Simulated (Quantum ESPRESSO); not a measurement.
## Fixed-spin-moment curve of TbAu

Wanted: E(M) for TbAu from a parallel start.

Main program and level: Quantum ESPRESSO 7.5; PBE; plane waves with SSSP 1.3 efficiency PBE potentials, no spin-orbit coupling.

Most raw output is cut from this account.

### Step 1. Set-up

It takes space group Pm-3m (No. 221, cubic). Conventional cell: a = 3.576 Å, b = 3.576 Å, c = 3.576 Å, α = 90.00°, β = 90.00°, γ = 90.00°. Nearest to Tb lie 8 Au at 3.10 Å. Au has 8 Tb at 3.10 Å nearest. Farther neighbours are not listed.

The cell comes from the Crystallography Open Database.

The settings of this session are cheaper than careful work needs (see the inputs), so it shows what such settings give, not the properties of the crystal.

### Step 2. The free run

Contents of pw.in:

```
&CONTROL
  calculation = 'scf'
  prefix = 'pwscf'
  outdir = './tmp'
  pseudo_dir = './pseudo'
  disk_io = 'nowf'
/
&SYSTEM
  ibrav = 0
  nat = 2
  ntyp = 2
  ecutwfc = 60
  ecutrho = 400
  nbnd = 29
  occupations = 'smearing'
  smearing = 'fd'
  degauss = 0.03674932
  nspin = 2
  starting_magnetization(1) = 0.3158
  starting_magnetization(2) = 0
/
&ELECTRONS
  conv_thr = 4d-09
  electron_maxstep = 150
  mixing_beta = 0.3
/
ATOMIC_SPECIES
Tb    158.9254 Tb.paw.z_19.atompaw.wentzcovitch.v1.2.upf
Au    196.9666 Au_ONCV_PBE-1.0.oncvpsp.upf
CELL_PARAMETERS bohr
   6.7576606217    0.0000000000    0.0000000000
   0.0000000000    6.7576606217    0.0000000000
   0.0000000000    0.0000000000    6.7576606217
ATOMIC_POSITIONS crystal
Tb      0.5000000000    0.5000000000    0.5000000000
Au      0.0000000000    0.0000000000    0.0000000000
K_POINTS automatic
8 8 8 0 0 0
```

Launch:

```sh
$ OMP_NUM_THREADS=1 mpirun -n 2 pw.x -nk 2 -in pw.in > pw.out
```

The job ended after 3 min (2 MPI ranks of Arm Neoverse V1, shared host; peak memory 0.59 GiB).

Spin moment in the atom's sphere by atom:

```tsv
atom	spin moment in the atom's sphere (μB)
Tb1	5.78
Au2	0.01
```

This step gave:

```
smearing term TS       : 2.641 eV
magnetization          : 5.904 μB
absolute magnetization : 5.916 μB
final state            : ferromagnetic
```

### Step 3. Moment fixed at 0 μB

The two spin channels are filled to separate Fermi energies, so that the total moment meets the target. Half of the up one less the down one is the slope dE/dM.

Edit pw.in of step 2 so:

```diff
@@ -13,3 +13,3 @@
   ecutrho = 400
-  nbnd = 29
+  nbnd = 31
   occupations = 'smearing'
@@ -18,4 +18,5 @@
   nspin = 2
-  starting_magnetization(1) = 0.3158
+  starting_magnetization(1) = 0.0158
   starting_magnetization(2) = 0
+  tot_magnetization = 0
 /
```

The job ended after 1.7 min (2 MPI ranks; peak memory 0.59 GiB; 3.4 min of CPU time).

Read from the output:

```yaml
magnetization: 0 μB
absolute_magnetization: 0 μB
half_the_difference_of_the_two_fermi_energies: -0.1 meV
largest_moment: 0 μB
```

### Step 4. Moment fixed at 1.328 μB

Edit pw.in of step 3 so:

```diff
@@ -18,5 +18,5 @@
   nspin = 2
-  starting_magnetization(1) = 0.0158
+  starting_magnetization(1) = 0.0699
   starting_magnetization(2) = 0
-  tot_magnetization = 0
+  tot_magnetization = 1.328
 /
```

It took 2.9 min on 2 MPI ranks; peak memory 0.59 GiB.

Spin moment in the atom's sphere by atom:

```tsv
atom	spin moment in the atom's sphere (μB)
Tb1	1.69
Au2	-0.12
```

This step gave:

* magnetization: 1.328 μB
* absolute magnetization: 2.142 μB
* half the difference of the two Fermi energies: -374.3 meV

### Step 5. Moment fixed at 2.657 μB

Edit pw.in of step 4 so:

```diff
@@ -13,3 +13,3 @@
   ecutrho = 400
-  nbnd = 31
+  nbnd = 32
   occupations = 'smearing'
@@ -18,5 +18,5 @@
   nspin = 2
-  starting_magnetization(1) = 0.0699
+  starting_magnetization(1) = 0.1398
   starting_magnetization(2) = 0
-  tot_magnetization = 1.328
+  tot_magnetization = 2.657
 /
```

It took 2.3 min on 2 MPI ranks; peak memory 0.6 GiB; 4.6 min of CPU time.

Read from the output:

| Property | Result |
| --- | --- |
| magnetization | 2.657 μB |
| absolute magnetization | 4.059 μB |
| half the difference of the two Fermi energies | -669.5 meV |
| largest moment | 3.283 μB |

### Step 6. E(M)

The runs not shown differ in the target, the start and the number of states alone. The point at 5.90 μB is the free run, entered with slope zero.

The energy over the lowest by total spin moment:

```tsv
total spin moment (μB a cell)	energy over the lowest (meV a cell)
0.00	2771
1.33	2517
2.66	1810
3.98	832
5.31	86.2
5.90	0
6.64	134
7.97	1113
```

Table of dE/dM by total spin moment:

```tsv
total spin moment (μB a cell)	dE/dM (meV/μB)
0.00	-0.0959
1.33	-374
2.66	-669
3.98	-743
5.31	-291
5.90	0
6.64	366
7.97	1157
```

The largest site moment by total spin moment:

```tsv
total spin moment (μB a cell)	largest site moment (μB)
0.00	2.2e-4
1.33	1.69
2.66	3.28
3.98	4.67
5.31	5.53
5.90	5.78
6.64	6.09
7.97	6.71
```

### Step 7. What came out

```
moment of the free run                              : 5.90 μB a cell
energy at zero total moment                         : 2771 meV a cell over the lowest
ΔE/ΔM² from the lowest point to 6.64 and to 5.31 μB : 247 and 247 meV/μB²
```

**Reading.** At zero total moment the site moments vanish, so the 2771 meV a cell is the energy of forming them. The points show one minimum alone. The cell holds one seeded atom, so opposed orders, which may lie lower, cannot form in it. Open 4f shells have many stationary orbital fillings, so the state need not be the lowest, and spin-only moments miss the orbital part. Without a U the 4f states are treated as itinerant, which they seldom are. Energies are free energies at an electronic temperature of 5800 K, which lowers moments and differences where the moments are itinerant.

[Logs and program files are shortened in this print: banners, set-up blocks, solver, clock and traceback lines can be left out without a mark of their own.]

[Logs are printed without paths, hosts, clocks, repeated set-up lines and the standing remarks that a program may print on its own settings, such as how far it seeks lower states.]

[Hosts, paths, dates, database ids (printed as entryN), source tags and the programs' standing remarks are cut or masked in the printed files.]

[Where a cell is said to come from a database of computed structures, the database is the Materials Project.]
